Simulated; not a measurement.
## W_B (−1) in a 54-atom cell of BP (F-43m)

How does the lattice of BP (F-43m) respond to W_B at charge −1, and which states lie at the filling edge? The model is a cell of 54 host atoms with 1 B taken out and 1 W put in.

Program: an electronic-structure code. Level of theory: plane-wave PAW DFT, r2SCAN; relaxation and single points of a defect supercell at fixed charge in a uniform background. Results are calculated unless marked as measured.

## (1) Set-up

The cell holds 54 atoms: 26 B, 27 P and 1 W. Its edges and angles: a = 9.623 Å, b = 9.623 Å, c = 9.623 Å, α = 60.0°, β = 60.0°, γ = 60.0°. It derives from BP (space group F-43m). Nearest the centre at fractional (0.667, 0.333, 0.667): W47 at 0.00 Å, P22 at 1.96 Å, P40 at 1.96 Å, P24 at 1.96 Å, P28 at 1.96 Å, B41 at 3.21 Å, B35 at 3.21 Å, B29 at 3.21 Å. The cell carries charge −1.

The host's dielectric constants go in as inputs: 9.31 for the electrons alone, 9.42 with the ions, computed on the host (DFPT, PBEsol, on the r2SCAN cell), and a cell off the functional's own equilibrium shifts the ionic part.

The cell's shortest repeat is 9.6 Å.

The total moment is held at 2 μB.

## (2) Relaxation, r2SCAN

Random displacements of about 0.05 Å break the site symmetry at the start, so that the relaxation can reach a distorted minimum if there is one. Forces are taken on a 2×2×2 shifted mesh. The cell holds 1 electron more than the neutral one, with a uniform background that keeps it neutral on the whole. The moment is locked at 2 μB to get this spin state; other moments, where tried, are runs of their own.

qm1_M2.relax/input.yaml

```yaml
crystal:
  lattice:
    - [0.0, 6.80455623, 6.80455623]
    - [6.80455623, 0.0, 6.80455623]
    - [6.80455623, 6.80455623, 0.0]
  atoms:
    - { symbol: B, position: [0.0, 0.0, 0.0] }
    - { symbol: P, position: [0.25, 0.25, 0.25] }
    - { symbol: B, position: [0.0, 0.0, 0.33333333] }
    - { symbol: P, position: [0.25, 0.25, 0.58333333] }
    - { symbol: B, position: [0.0, 0.0, 0.66666667] }
    - { symbol: P, position: [0.25, 0.25, 0.91666667] }
    - { symbol: B, position: [0.0, 0.33333333, 0.0] }
    - { symbol: P, position: [0.25, 0.58333333, 0.25] }
    - { symbol: B, position: [0.0, 0.33333333, 0.33333333] }
    - { symbol: P, position: [0.25, 0.58333333, 0.58333333] }
    - { symbol: B, position: [0.0, 0.33333333, 0.66666667] }
    - { symbol: P, position: [0.25, 0.58333333, 0.91666667] }
    - { symbol: B, position: [0.0, 0.66666667, 0.0] }
    - { symbol: P, position: [0.25, 0.91666667, 0.25] }
    - { symbol: B, position: [0.0, 0.66666667, 0.33333333] }
    - { symbol: P, position: [0.25, 0.91666667, 0.58333333] }
    - { symbol: B, position: [0.0, 0.66666667, 0.66666667] }
    - { symbol: P, position: [0.25, 0.91666667, 0.91666667] }
    - { symbol: B, position: [0.33333333, 0.0, 0.0] }
    - { symbol: P, position: [0.58333333, 0.25, 0.25] }
    - { symbol: B, position: [0.33333333, 0.0, 0.33333333] }
    - { symbol: P, position: [0.58333333, 0.25, 0.58333333] }
    - { symbol: B, position: [0.33333333, 0.0, 0.66666667] }
    - { symbol: P, position: [0.58333333, 0.25, 0.91666667] }
    - { symbol: B, position: [0.33333333, 0.33333333, 0.0] }
    - { symbol: P, position: [0.58333333, 0.58333333, 0.25] }
    - { symbol: B, position: [0.33333333, 0.33333333, 0.33333333] }
    - { symbol: P, position: [0.58333333, 0.58333333, 0.58333333] }
    - { symbol: B, position: [0.33333333, 0.33333333, 0.66666667] }
    - { symbol: P, position: [0.58333333, 0.58333333, 0.91666667] }
    - { symbol: B, position: [0.33333333, 0.66666667, 0.0] }
    - { symbol: P, position: [0.58333333, 0.91666667, 0.25] }
    - { symbol: B, position: [0.33333333, 0.66666667, 0.33333333] }
    - { symbol: P, position: [0.58333333, 0.91666667, 0.58333333] }
    - { symbol: B, position: [0.33333333, 0.66666667, 0.66666667] }
    - { symbol: P, position: [0.58333333, 0.91666667, 0.91666667] }
    - { symbol: B, position: [0.66666667, 0.0, 0.0] }
    - { symbol: P, position: [0.91666667, 0.25, 0.25] }
    - { symbol: B, position: [0.66666667, 0.0, 0.33333333] }
    - { symbol: P, position: [0.91666667, 0.25, 0.58333333] }
    - { symbol: B, position: [0.66666667, 0.0, 0.66666667] }
    - { symbol: P, position: [0.91666667, 0.25, 0.91666667] }
    - { symbol: B, position: [0.66666667, 0.33333333, 0.0] }
    - { symbol: P, position: [0.91666667, 0.58333333, 0.25] }
    - { symbol: B, position: [0.66666667, 0.33333333, 0.33333333] }
    - { symbol: P, position: [0.91666667, 0.58333333, 0.58333333] }
    - { symbol: W, position: [0.66666667, 0.33333333, 0.66666667], spin: 2.0 }
    - { symbol: P, position: [0.91666667, 0.58333333, 0.91666667] }
    - { symbol: B, position: [0.66666667, 0.66666667, 0.0] }
    - { symbol: P, position: [0.91666667, 0.91666667, 0.25] }
    - { symbol: B, position: [0.66666667, 0.66666667, 0.33333333] }
    - { symbol: P, position: [0.91666667, 0.91666667, 0.58333333] }
    - { symbol: B, position: [0.66666667, 0.66666667, 0.66666667] }
    - { symbol: P, position: [0.91666667, 0.91666667, 0.91666667] }
  host:
    repeats: [3, 3, 3]
    atoms:
      - { symbol: B, position: [0.0, 0.0, 0.0] }
      - { symbol: P, position: [0.75, 0.75, 0.75] }
total_charge: -1
basis:
  ecutwfc: 500
  xc_grid: 2
hamiltonian:
  xc: r2scan
  pseudopotentials: { kind: paw, paw: { folder: soft_1 } }
kpoints:
  mp_grid: { grid: [2, 2, 2], shift: [0.5, 0.5, 0.5] }
magnetization:
  spin_polarized: true
  initial_magnetization: 2
  spin_locking: { lock_magnetization: hard }
scf:
  occupations: { method: fixed }
  max_iter: 80
output:
  forces: true
  charged_corrections:
    epsilon: 9.31
    static_epsilon: 9.42
    defect_position: [0.666667, 0.333333, 0.666667]
relax:
  f_tol: 0.02
  max_steps: 80
  random_displacement: { amplitude: 0.05, seed: 1808 }
checkpoint:
  write: "../qm1_M2.relax.run"
  compress: false
  write_wavefunctions: true
  write_every: 100000
```

On the command line:

```
$ dft run input.yaml --threads 4 --pin off --max-ram 7536MiB --backend cpu --events-out ev --progress --plain --runs-dir out
```

Numbers of over 12 decimals in the logs are rounded to 6 here.

What it wrote:

```text
[... repeated set-up lines and file paths are left out, and long positions are rounded to six places ...]
Warning: This run holds its total moment fixed (magnetization.spin_locking.lock_magnetization: hard) and mixes its density by anderson or broyden (scf.mixing.algorithm, typed or taken by auto). [...]
Engine: dft, aarch64-unknown-linux-gnu
Pseudopotentials: kind: paw
Pseudopotential: B, paw, valence charge 3, recommended cutoff 500 eV (meta_gga), soft_1/B.paw
Pseudopotential: P, paw, valence charge 5, recommended cutoff 500 eV (meta_gga), soft_1/P.paw
Pseudopotential: W, paw, valence charge 14, recommended cutoff 500 eV (meta_gga), soft_1/W.paw
Functional definition: r2SCAN
  parameter k0 = 0.174
  parameter k1 = 0.065
  parameter a1 = 4.9479
  exchange = r2scan_x(k0 = k0, k1 = k1, a1 = a1)
  correlation = r2scan_c
Crystal: 54 atoms, lattice volume = 630.129 Å³
Basis set: ecut = 500 eV, 16049 PW (Γ), exchange–correlation on 144×144×144 points (8 copies of the dense FFT grid, shifted against one another)
Bands: 169, of which v1, the nominal top of the filled ones, is band 114 counted from 1 (113 counted from 0)
Symmetry: 1 space group operations
k-points: 4 of 8 (time reversal used)
Non-local potential: B, projectors of the file, l = 0: 2, l = 1: 2, l = 2: 1
Non-local potential: P, projectors of the file, l = 0: 2, l = 1: 2, l = 2: 1
Non-local potential: W, projectors of the file, l = 0: 3, l = 1: 2, l = 2: 2, l = 3: 1
PAW form: soft (Blöchl's): semilocal exchange-correlation on the pseudo side does not see the compensation charge
PAW frozen core: B, regenerated for the run's functional (the file was generated under x = pbe(κ = 0.804, μ = 0.219515), c = pbe(β = 0.066725))
PAW frozen core: P, regenerated for the run's functional (the file was generated under x = pbe(κ = 0.804, μ = 0.219515), c = pbe(β = 0.066725))
PAW frozen core: W, regenerated for the run's functional (the file was generated under x = pbe(κ = 0.804, μ = 0.219515), c = pbe(β = 0.066725))
PAW one-centre angular grid: B, 302 points (default); XC on 223 of its mesh's 2233 points in the sphere
PAW one-centre angular grid: P, 302 points (default); XC on 160 Gauss nodes
PAW one-centre angular grid: W, 590 points (default); XC on 160 Gauss nodes
Initial density: superposition of atomic densities (chi_scale 0.1, normalization cell)
Starting moments: Σ|m| = 2 μB on 1 of 54 sites
Initial wavefunctions: pseudopotential atomic-orbital guess
Functional: x = r2scan, c = r2scan; τ floored in thin density (d = 2e-4 eV/Å³)
SCF iter   1: F=—  HF=-34978.336682 eV  |F-HF|=—  |Δ(HF+E_count)|=         —  Δρ=4.61e-2 (↑4.32e-2 ↓4.61e-2)  dr2=5.51e1  dr2_τ=1.65e0  dr2_m=8.98e-1  M=2.000 μB ∫|m|=2.011 μB  β_m=1.20  ethr=3.10e-3  ⟨swp⟩=6.8  Hψ=5443  notcnv=0  defer=412
preconditioner: auto → Resta (q_TF=auto, 2.303 Å⁻¹)  ε∞=4.6  [insulator: Δε(μ)=0.059 eV  Ē_g=11.562 eV  n_scr=136 (ndim 8)  ℏωp=21.9 eV  f_vac=0.000  ε∞_Penn≈4.6]
spin=Collinear: Resta preconditioning applied to the charge; magnetization (m = ρ↑ − ρ↓) channel mixes plain (no charge-response kernel on spin).
SCF iter   2: F=—  HF=-34971.481796 eV  |F-HF|=—  |Δ(HF+E_count)|=    6.85e0  Δρ=2.97e-2 (↑2.96e-2 ↓2.97e-2)  dr2=2.25e1  dr2_τ=8.74e-2  dr2_m=1.51e-2  M=2.000 μB ∫|m|=2.022 μB  β_m=1.20  ethr=3.10e-3  ⟨swp⟩=3.0  Hψ=2165  notcnv=0  defer=416  κ⁻¹=1.0e0(r=1)
SCF iter   3: F=—  HF=-34968.684075 eV  |F-HF|=—  |Δ(HF+E_count)|=    2.80e0  Δρ=1.44e-2 (↑1.44e-2 ↓1.41e-2)  dr2=4.69e0  dr2_τ=2.46e-2  dr2_m=1.72e-2  M=2.000 μB ∫|m|=2.086 μB  β_m=1.20  ethr=3.10e-3  ⟨swp⟩=2.9  Hψ=1867  notcnv=0  defer=418  κ⁻¹=1.3e-1(r=2)
SCF iter   4: F=—  HF=-34968.308800 eV  |F-HF|=—  |Δ(HF+E_count)|=   3.75e-1  Δρ=5.61e-3 (↑5.42e-3 ↓5.61e-3)  dr2=7.91e-1  dr2_τ=3.25e-3  dr2_m=3.08e-3  M=2.000 μB ∫|m|=2.075 μB  β_m=1.20  ethr=2.06e-3  ⟨swp⟩=3.0  Hψ=2146  notcnv=0  defer=417  κ⁻¹=1.8e-2(r=3)
SCF iter   5: F=—  HF=-34968.287024 eV  |F-HF|=—  |Δ(HF+E_count)|=   2.18e-2  Δρ=2.33e-3 (↑2.31e-3 ↓2.33e-3)  dr2=1.49e-1  dr2_τ=4.91e-4  dr2_m=6.54e-4  M=2.000 μB ∫|m|=2.058 μB  β_m=1.20  ethr=3.47e-4  ⟨swp⟩=3.6  Hψ=1885  notcnv=0  defer=424  κ⁻¹=3.1e-3(r=4)
SCF iter   6: F=—  HF=-34968.290370 eV  |F-HF|=—  |Δ(HF+E_count)|=   3.35e-3  Δρ=8.82e-4 (↑8.82e-4 ↓8.74e-4)  dr2=1.55e-2  dr2_τ=2.24e-4  dr2_m=1.48e-4  M=2.000 μB ∫|m|=2.061 μB  β_m=1.20  ethr=6.53e-5  ⟨swp⟩=3.0  Hψ=2086  notcnv=0  defer=424  κ⁻¹=9.5e-4(r=5)
SCF iter   7: F=—  HF=-34968.294408 eV  |F-HF|=—  |Δ(HF+E_count)|=   4.04e-3  Δρ=5.01e-4 (↑5.01e-4 ↓5.01e-4)  dr2=3.15e-3  dr2_τ=9.40e-5  dr2_m=7.67e-6  M=2.000 μB ∫|m|=2.063 μB  β_m=1.20  ethr=6.80e-6  ⟨swp⟩=3.2  Hψ=1944  notcnv=0  defer=424  κ⁻¹=4.1e-5(r=6)
SCF iter   8: F=—  HF=-34968.295728 eV  |F-HF|=—  |Δ(HF+E_count)|=   1.32e-3  Δρ=2.06e-4 (↑2.06e-4 ↓2.06e-4)  dr2=5.06e-4  dr2_τ=1.47e-5  dr2_m=8.20e-6  M=2.000 μB ∫|m|=2.063 μB  β_m=1.20  ethr=1.38e-6  ⟨swp⟩=3.0  Hψ=2066  notcnv=0  defer=424  κ⁻¹=1.4e-5(r=7)
SCF iter   9: F=—  HF=-34968.296102 eV  |F-HF|=—  |Δ(HF+E_count)|=   3.74e-4  Δρ=8.64e-5 (↑6.75e-5 ↓8.64e-5)  dr2=1.04e-4  dr2_τ=6.56e-7  dr2_m=1.99e-6  M=2.000 μB ∫|m|=2.063 μB  β_m=1.20  ethr=2.22e-7  ⟨swp⟩=2.0  Hψ=1842  notcnv=0  defer=424  κ⁻¹=1.7e-6(r=8)
SCF iter  10: F=—  HF=-34968.296121 eV  |F-HF|=—  |Δ(HF+E_count)|=   1.87e-5  Δρ=4.64e-5 (↑4.25e-5 ↓4.64e-5)  dr2=3.42e-5  dr2_τ=1.31e-7  dr2_m=2.64e-7  M=2.000 μB ∫|m|=2.063 μB  β_m=1.20  ethr=4.57e-8  ⟨swp⟩=2.6  Hψ=1874  notcnv=0  defer=424  κ⁻¹=8.2e-7(r=8)
SCF iter  11: F=—  HF=-34968.296119 eV  |F-HF|=—  |Δ(HF+E_count)|=   1.75e-6  Δρ=2.16e-5 (↑2.16e-5 ↓1.09e-5)  dr2=4.30e-6  dr2_τ=6.44e-8  dr2_m=3.21e-7  M=2.000 μB ∫|m|=2.062 μB  β_m=1.20  ethr=4.39e-9  ⟨swp⟩=3.0  Hψ=4165  notcnv=0  κ⁻¹=1.4e-6(r=8)
SCF iter  12: F=—  HF=-34968.296122 eV  |F-HF|=—  |Δ(HF+E_count)|=   2.57e-6  Δρ=1.22e-5 (↑6.46e-6 ↓1.22e-5)  dr2=1.00e-6  dr2_τ=3.77e-8  dr2_m=3.15e-7  M=2.000 μB ∫|m|=2.062 μB  β_m=1.20  ethr=1.88e-9  ⟨swp⟩=4.1  Hψ=3271  notcnv=0  κ⁻¹=1.8e-6(r=8)
SCF iter  13: F=—  HF=-34968.296123 eV  |F-HF|=—  |Δ(HF+E_count)|=   1.12e-6  Δρ=9.39e-6 (↑4.27e-6 ↓9.39e-6)  dr2=6.76e-7  dr2_τ=1.91e-8  dr2_m=1.26e-7  M=2.000 μB ∫|m|=2.063 μB  β_m=1.20  ethr=4.39e-10  ⟨swp⟩=4.0  Hψ=3234  notcnv=0  κ⁻¹=8.6e-7(r=8)
SCF iter  14: F=-34968.296123 eV  HF=-34968.296123 eV  |F-HF|=9.52e-8  |Δ(HF+E_count)|=   4.35e-7  Δρ=3.91e-6 (↑2.66e-6 ↓3.91e-6)  dr2=1.60e-7  dr2_τ=6.62e-9  dr2_m=1.38e-8  M=2.000 μB ∫|m|=2.063 μB  ethr=2.97e-10  ⟨swp⟩=4.0  Hψ=3296  notcnv=0
SCF 1 converged in 14 iterations: F = -34968.296123 eV  dr2 = 1.60e-7
[...]
SCF iter   4: F=—  HF=-34974.805590 eV  |F-HF|=—  |Δ(HF+E_count)|=   1.47e-5  Δρ=2.31e-5 (↑2.31e-5 ↓2.27e-5)  dr2=7.93e-6  dr2_τ=1.13e-7  dr2_m=2.07e-7  M=2.000 μB ∫|m|=2.098 μB  β_m=1.20  ethr=6.82e-8  ⟨swp⟩=2.0  Hψ=1869  notcnv=0  defer=419  κ⁻¹=1.6e-3(r=3)
SCF iter   5: F=—  HF=-34974.805378 eV  |F-HF|=—  |Δ(HF+E_count)|=   2.12e-4  Δρ=1.19e-5 (↑1.19e-5 ↓1.15e-5)  dr2=2.29e-6  dr2_τ=2.04e-8  dr2_m=4.43e-8  M=2.000 μB ∫|m|=2.098 μB  β_m=1.20  ethr=3.48e-9  ⟨swp⟩=3.0  Hψ=1891  notcnv=0  defer=418  κ⁻¹=8.5e-4(r=4)
SCF iter   6: F=—  HF=-34974.805379 eV  |F-HF|=—  |Δ(HF+E_count)|=   8.12e-7  Δρ=5.97e-6 (↑5.29e-6 ↓5.97e-6)  dr2=5.47e-7  dr2_τ=3.79e-9  dr2_m=7.55e-9  M=2.000 μB ∫|m|=2.098 μB  β_m=1.20  ethr=1.01e-9  ⟨swp⟩=3.0  Hψ=1877  notcnv=0  defer=418  κ⁻¹=6.7e-5(r=5)
SCF iter   7: F=—  HF=-34974.805379 eV  |F-HF|=—  |Δ(HF+E_count)|=   1.26e-7  Δρ=3.22e-6 (↑2.93e-6 ↓3.22e-6)  dr2=1.69e-7  dr2_τ=1.10e-9  dr2_m=2.59e-9  M=2.000 μB ∫|m|=2.098 μB  β_m=1.20  ethr=2.40e-10  ⟨swp⟩=2.5  Hψ=1880  notcnv=0  defer=418  κ⁻¹=2.7e-5(r=6)
SCF iter   8: F=—  HF=-34974.805379 eV  |F-HF|=—  |Δ(HF+E_count)|=   4.29e-8  Δρ=1.69e-6 (↑1.43e-6 ↓1.69e-6)  dr2=4.27e-8  dr2_τ=2.85e-10  dr2_m=1.38e-9  M=2.000 μB ∫|m|=2.098 μB  β_m=1.20  ethr=4.39e-11  ⟨swp⟩=5.0  Hψ=3616  notcnv=0  κ⁻¹=8.2e-6(r=7)
SCF iter   9: F=-34974.805379 eV  HF=-34974.805379 eV  |F-HF|=5.09e-10  |Δ(HF+E_count)|=   9.83e-9  Δρ=9.35e-7 (↑9.12e-7 ↓9.35e-7)  dr2=1.54e-8  dr2_τ=8.37e-11  dr2_m=1.36e-10  M=2.000 μB ∫|m|=2.098 μB  ethr=1.87e-11  ⟨swp⟩=4.1  Hψ=3257  notcnv=0
SCF 7 converged in 9 iterations: F = -34974.805379 eV  dr2 = 1.54e-8
relax step   7: F+E_penalty+E_count = -34974.80537904 eV  Δ(F+E_penalty+E_count) = -5.320e-4 eV  max|allowed force component| = 3.326e-3 eV/Å  Δτ_max = 0.0046 Å  (9 SCF iters, accepted)
NSCF: frozen V_eff on 4 k-points
the band table was solved once a step of the walk had ended and its energy, with any forces and stress, was formed, with the checks that follow a solve (8209 applications of the Hamiltonian). They found nothing against the state; [...]
iter 1 solved again at ethr=6.76e-12 eV; its pass at ethr=3.10e-3 eV (dr2=1.54e-8 eV) is discarded
SCF iter   1: F=—  HF=-34974.805379 eV  |F-HF|=—  |Δ(HF+E_count)|=         —  Δρ=9.35e-7 (↑9.12e-7 ↓9.35e-7)  dr2=1.54e-8  dr2_τ=8.38e-11  dr2_m=1.36e-10  M=2.000 μB ∫|m|=2.098 μB  β_m=1.20  ethr=6.76e-12  ⟨swp⟩=1.0  Hψ=3776  notcnv=0
SCF iter   2: F=-34974.805379 eV  HF=-34974.805379 eV  |F-HF|=2.62e-10  |Δ(HF+E_count)|=  6.26e-10  Δρ=6.76e-7 (↑6.76e-7 ↓6.44e-7)  dr2=8.12e-9  dr2_τ=3.35e-11  dr2_m=1.36e-11  M=2.000 μB ∫|m|=2.098 μB  ethr=6.76e-12  ⟨swp⟩=3.0  Hψ=2327  notcnv=0
SCF 8 converged in 2 iterations: F = -34974.805379 eV  dr2 = 8.12e-9
NSCF: frozen V_eff on 4 k-points
the band table was solved once a step of the walk had ended and its energy, with any forces and stress, was formed, with the checks that follow a solve (4920 applications of the Hamiltonian). They found nothing against the state; [...]
SCF converged after 2 iterations
Stability not checked: this state was not tested for a lower state beside it, because the mixer in use, unlike msr1, does not test its closes by its own steps (another_mixer; see scf.mixing.algorithm and scf.lower_state_search)
Magnetization: 2.0000 μB (115.0000 up, 113.0000 down)
Absolute magnetization: 2.1004 μB (∫|ρ↑−ρ↓|, with the PAW one-centre terms)
Spin contamination: 0.0323 ħ² per cell (⟨S²⟩ above its minimum at these occupations)
Per-site moments (μB) at R_I (Å): [(0.00167442, 0.809461), (0.013155, 0.795406), (0.00267884, 0.808898), [... 51 left out ...]
Free energy (F): -34974.805379 eV
Harris-Foulkes:  -34974.805379 eV  (|F-HF|=2.62e-10)
Internal energy: -34974.805379 eV  (E = F + TS)
E sigma→0 (E₀):  -34974.805379 eV
Fermi energy:    11.023619 (↑ 11.403796, ↓ 10.643441) eV
--- Per-component energies (eV) ---
  E_band       = 352.686680
  E_kinetic    = 3686.390886
  E_local      = -3015.131247  (includes V_loc(G=0)·N_el)
  E_nonlocal   = 1025.487451
  E_hartree    = 1070.848597
  E_xc         = -2980.392967
  E_vxc        = -3184.954492  (∫ρ·V_xc dr)
  E_paw        = -25963.786342  (= ΣΔE_a)
  E_vpaw       = -447.567976  (= ΣTr[D̂ρ^β])
  E_aug_tail   = 0.000076  (compensation charges beyond the density's cutoff)
  E_vtau       = 146.764766  (kinetic-family band-sum trace: ∫τ·v_τ [+ j·A + Jᵃ·Aᵃ] dr)
  E_ewald      = -8794.701442
  E_core_change = -3.520392  (= ΣΔE_core)
  E_smearing   = -0.000000  (= −TS)
  E_closure    = -0.000000  (closes the sum)
  E_deformation_potential = -16.796514  (in the stress; not in F)
  Σ components = -34974.805379   (vs F -34974.805379, Δ=0.00e0)
--- Forces (eV/Å), atoms counted from 1 ---
  atom   1  B      0.00035353    -0.00013889     0.00035571
  atom   2  P     -0.00027095     0.00077321    -0.00007020
  [... 19 atoms left out ...]
  atom  22  P      0.00176141    -0.00078280     0.00128572
  [... 1 atom left out ...]
  atom  24  P     -0.00026193     0.00041655     0.00113164
  atom  25  B      0.00017996    -0.00104481     0.00005286
  [... 2 atoms left out ...]
  atom  28  P     -0.00059591     0.00201081     0.00080495
  atom  29  B      0.00092554     0.00032946    -0.00035933
  [... 5 atoms left out ...]
  atom  35  B      0.00074997    -0.00034730     0.00077162
  [... 4 atoms left out ...]
  atom  40  P      0.00090386    -0.00101440     0.00039664
  atom  41  B      0.00044058     0.00197445     0.00075788
  [... 3 atoms left out ...]
  atom  45  B     -0.00013844     0.00093935     0.00149661
  [... 1 atom left out ...]
  atom  47  W      0.00097316    -0.00172045    -0.00326784
  [... 7 atoms left out ...]
  max |Σ_I F_I| component: 3.50e-3 eV/Å
--- Charged-cell corrections in eV (Makov–Payne, q = -1.000 e, ε = 9.420) ---
  F (periodic)     = -34974.805379  (uncorrected; the corrections below are reported, never added to it)
  E_corr1          = +0.257494  (monopole, q²α_M/2εL)
  F Makov-Payne    = -34974.547885  (F + E_corr1; no measured alignment; for a localised charge, not one spread in a band: unchecked)
  no potential alignment in this run, which stands beside a crystal: run the host's input off dft write-host-input, and read the two finished runs by dft place-levels (neither reads a slab, a wire or a sheet, whose cell leaves a vacuum)
--- Band table (eV; the first three rows and the last of 8) ---
  k-point 0 ↑: bands = ["-64.2606", "-28.3449", "-28.3229", "-28.1385", [... 161 left out ...] "16.4128", "16.6053", "16.6320", "16.8567"]
  k-point 1 ↑: bands = ["-64.2606", "-28.3449", "-28.3229", "-28.1385", [... 161 left out ...] "16.0090", "16.1174", "16.2029", "16.2698"]
  [... further k-points left out ...]
--- Relaxed structure (7 steps of the walk, 6 accepted, 0 SCFs on fresh bases) ---
  F+E_penalty+E_count = -34974.80537904 eV   max|allowed force component| = 3.326e-3 eV/Å
  atoms:
    - { symbol: B, position: [0.000256, -0.001354, 0.001541] }
    - { symbol: P, position: [0.249585, 0.248965, 0.250716] }
    [... 19 atoms left out ...]
    - { symbol: P, position: [0.573296, 0.238648, 0.574625] }
    [... 1 atom left out ...]
    - { symbol: P, position: [0.572568, 0.237976, 0.951605] }
    - { symbol: B, position: [0.328991, 0.332956, 0.005289] }
    [... 2 atoms left out ...]
    - { symbol: P, position: [0.572487, 0.615258, 0.573623] }
    - { symbol: B, position: [0.329113, 0.332666, 0.667922] }
    [... 5 atoms left out ...]
    - { symbol: B, position: [0.328781, 0.670339, 0.668087] }
    [... 4 atoms left out ...]
    - { symbol: P, position: [0.949928, 0.237874, 0.573613] }
    - { symbol: B, position: [0.667274, -0.005525, 0.667923] }
    [... 3 atoms left out ...]
    - { symbol: B, position: [0.666685, 0.332080, 0.330429] }
    [... 1 atom left out ...]
    - { symbol: W, position: [0.667278, 0.332596, 0.669062] }
    [... 7 atoms left out ...]
```

Elapsed: 9.6 min, on 4 threads of Arm Neoverse V1, shared host; peak memory 3.7 GiB.

The steps of the relaxation:

```tsv
step	energy less that of the first step (eV)	largest force component (eV/Å)
1	0.0000	8.0141
2	-5.4379	1.9681
3	-6.4840	0.3491
4	-6.5080	0.0672
5	-6.5087	0.0336
6	-6.5081	0.0492
7	-6.5093	0.0033
```

Relaxation step 6 was tried and not accepted.

The atoms that moved most (Å, from the sites as typed, ahead of the random displacement, the mean shift of all atoms taken out):

```tsv
atom	dx	dy	dz	length
P24	0.154	0.154	-0.148	0.263
P40	-0.151	0.149	0.150	0.260
P28	0.149	-0.151	0.150	0.260
P22	-0.139	-0.138	-0.139	0.240
B43	0.038	0.038	0.000	0.054
B35	0.033	-0.032	0.001	0.046
B5	-0.032	0.033	0.001	0.046
B11	0.005	0.034	0.029	0.045
```

The largest force component ends at 0.0033 eV/Å, within the tolerance of 0.02 eV/Å. The energy fell by 6.51 eV, counted from the randomly displaced start.

Neighbours of W47 at the end:

```tsv
atom	distance (Å)
P22	2.219
P24	2.220
P40	2.221
P28	2.221
B53	3.242
B11	3.242
B37	3.245
B25	3.245
B43	3.248
B9	3.252
B51	3.252
B5	3.253
B35	3.254
B41	3.259
B29	3.259
B45	3.264
```

[end of part 1 of 2]

[Logs are printed without paths, hosts, clocks, repeated set-up lines and the standing remarks that a program may print on its own settings, such as how far it seeks lower states.]

[Hosts, paths, dates, database ids (printed as entryN), source tags and the programs' standing remarks are cut or masked in the printed files.]

[A defect's name tells the site on which it was built; relaxed atoms can leave that site.]

[For some hosts the program warned that the k-mesh of the response run may be too coarse for force constants and the static dielectric constant; such warnings are not shown here.]
